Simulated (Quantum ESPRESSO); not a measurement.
**EuNbO3: parallel moments in the primitive cell**

Aim: the moments that EuNbO3 holds when they start parallel.

Main program and level: Quantum ESPRESSO 7.5; PBE with U = 3.6 eV on Eu f (atomic projectors); plane waves with SSSP 1.3 efficiency PBE potentials, no spin-orbit coupling.

Report form: the programs' logs are mostly left out.

The database entry behind the starting cell lists a temperature of 500 K, so it need not match the best structure at ambient conditions.

## 1. Starting point

The structure is cubic, space group Pm-3m (No. 221). The conventional cell has a = 4.028 Å, b = 4.028 Å, c = 4.028 Å, α = 90.00°, β = 90.00°, γ = 90.00°. Nearest to Eu lie 12 O at 2.85 Å. Nb has 6 O at 2.01 Å nearest. Nearest to O lie 2 Nb at 2.01 Å and 4 Eu at 2.85 Å. Farther neighbours and most contacts between anions are not listed.

The cell comes from the Crystallography Open Database.

## 2. Start 1: ferro +

The signs are those of the starting moments on the seeded atoms, the atoms that are given a moment.

File pw.in:

```
&CONTROL
  calculation = 'scf'
  prefix = 'pwscf'
  outdir = './tmp'
  pseudo_dir = './pseudo'
  disk_io = 'nowf'
/
&SYSTEM
  ibrav = 0
  nat = 5
  ntyp = 3
  ecutwfc = 55
  ecutrho = 440
  nbnd = 37
  occupations = 'smearing'
  smearing = 'fd'
  degauss = 0.00073499
  nspin = 2
  starting_magnetization(1) = 0.4118
  starting_magnetization(2) = 0
  starting_magnetization(3) = 0
/
&ELECTRONS
  conv_thr = 1d-08
  electron_maxstep = 150
  mixing_beta = 0.3
/
ATOMIC_SPECIES
Eu    151.9640 Eu.paw.z_17.atompaw.wentzcovitch.v1.2.upf
Nb     92.9064 Nb.pbe-spn-kjpaw_psl.0.3.0.UPF
O      15.9990 O.pbe-n-kjpaw_psl.0.1.UPF
CELL_PARAMETERS bohr
   7.6109286587    0.0000000000    0.0000000000
   0.0000000000    7.6109286587    0.0000000000
   0.0000000000    0.0000000000    7.6109286587
ATOMIC_POSITIONS crystal
Eu      0.5000000000    0.5000000000    0.5000000000
Nb      0.0000000000    0.0000000000    0.0000000000
O       0.5000000000    0.0000000000    0.0000000000
O       0.0000000000    0.5000000000    0.0000000000
O       0.0000000000    0.0000000000    0.5000000000
K_POINTS automatic
6 6 6 0 0 0
HUBBARD {atomic}
U Eu-4f 3.6000
```

Started as:

```console
$ OMP_NUM_THREADS=1 mpirun -n 2 pw.x -nk 2 -in pw.in > pw.out
```

Run time: 2.1 min. Hardware: 2 MPI ranks of Arm Neoverse V2, shared host; peak memory 0.91 GiB.

Spin moment in the atom's sphere by atom:

```tsv
atom	spin moment in the atom's sphere (μB)
Eu1	6.82
Nb2	-0.01
O3	-0.01
O4	-0.01
O5	-0.01
```

Read from the output:

| Property | Result |
| --- | --- |
| smearing term TS | 8.54e-4 eV |
| magnetization | 6.965 μB |
| absolute magnetization | 7.071 μB |
| final state | ferromagnetic |

## 3. Run 2, typed as no spin polarisation

Changes to pw.in since step 2:

```diff
@@ -13,3 +13,3 @@
   ecutrho = 440
-  nbnd = 37
+  nbnd = 33
   occupations = 'smearing'
@@ -17,6 +17,2 @@
   degauss = 0.00073499
-  nspin = 2
-  starting_magnetization(1) = 0.4118
-  starting_magnetization(2) = 0
-  starting_magnetization(3) = 0
 /
```

It took 66 s on 2 MPI ranks; peak memory 0.84 GiB.

This step gave:

- smearing term TS: 0.006668 eV
- final state: non-magnetic (no spin polarisation)

## 4. Energies of the orders

An order is kept where moments of 0.15 μB or more survive with the typed signs; meshes match where a doubled cell samples the same k points as the first cell.

Orders:

```tsv
start	final state	typed order kept	energy over the lowest (meV a seeded atom)	largest site moment (μB)	net moment (μB a cell of the first run)	mesh matched	CPU time (s)
ferro +	ferromagnetic	yes	0	6.822	6.965	yes	252.9
no spin polarisation	non-magnetic	-	8871	0	0	yes	131.3
```

## 5. The lowest state again, with its states saved

Changes to pw.in since step 3:

```diff
@@ -5,3 +5,3 @@
   pseudo_dir = './pseudo'
-  disk_io = 'nowf'
+  disk_io = 'low'
 /
@@ -9,2 +9,3 @@
   ibrav = 0
+  celldm(1) = 8
   nat = 5
@@ -13,3 +14,3 @@
   ecutrho = 440
-  nbnd = 33
+  nbnd = 41
   occupations = 'smearing'
@@ -17,2 +18,6 @@
   degauss = 0.00073499
+  nspin = 2
+  starting_magnetization(1) = 0.4118
+  starting_magnetization(2) = 0
+  starting_magnetization(3) = 0
 /
@@ -27,6 +32,6 @@
 O      15.9990 O.pbe-n-kjpaw_psl.0.1.UPF
-CELL_PARAMETERS bohr
-   7.6109286587    0.0000000000    0.0000000000
-   0.0000000000    7.6109286587    0.0000000000
-   0.0000000000    0.0000000000    7.6109286587
+CELL_PARAMETERS alat
+   0.9513660823393    0.0000000000000    0.0000000000000
+   0.0000000000000    0.9513660823393    0.0000000000000
+   0.0000000000000    0.0000000000000    0.9513660823393
 ATOMIC_POSITIONS crystal
```

The job ended after 1.7 min (2 MPI ranks; peak memory 0.92 GiB; 3.4 min of CPU time).

Read from the output:

- smearing term TS: 8.73e-4 eV
- magnetization: 6.962 μB
- absolute magnetization: 7.073 μB
- final state: ferromagnetic
- largest moment: 6.822 μB

## 6. Löwdin moments

projwfc.x projects the saved states on orthogonalised atomic orbitals of the pseudopotential files.

The job ended after 4.1 s (2 MPI ranks; peak memory 0.37 GiB).

```tsv
atom	moment in the sphere (μB)	Löwdin moment (μB)	Löwdin charge (e)
Eu1	6.822	6.999	17.183
Nb2	-0.010	-0.012	11.418
O3	-0.013	-0.011	6.422
O4	-0.013	-0.011	6.422
O5	-0.013	-0.011	6.422
```

## 7. Occupations of the corrected shells in the lowest state

Occupations of the Hubbard shells:

```tsv
block	type	shell	spin	electrons	occupation numbers
1	Eu	4f	up	6.927	0.967 0.992 0.992 0.992 0.995 0.995 0.995
1	Eu	4f	down	0.0236	0.002 0.002 0.002 0.004 0.005 0.005 0.005
```

## 8. Results

```
state found                              : ferromagnetic (from ferro +)
largest site moment                      : 6.82 μB
state without moments (under the same U) : 8871 meV a seeded atom higher
```

Under a U the spinless run pays the Hubbard penalty of a partly filled shell, so its energy overstates what forming the moments gains. The largest moment reads 6.82 μB in the sphere and 7.00 μB by Löwdin projection; a site moment hangs on how space is shared out. No opposed start was run, so this says nothing of the order that the crystal takes. The 4f shell is half filled, so the spin-only picture is fair. In another run degenerate orbitals of a corrected shell are partly filled, so under the U its energy may be too high.

[Logs and program files are shortened in this print: banners, set-up blocks, solver, clock and traceback lines can be left out without a mark of their own.]

[Logs are printed without paths, hosts, clocks, repeated set-up lines and the standing remarks that a program may print on its own settings, such as how far it seeks lower states.]

[Hosts, paths, dates, database ids (printed as entryN), source tags and the programs' standing remarks are cut or masked in the printed files.]

[Where a cell is said to come from a database of computed structures, the database is the Materials Project.]
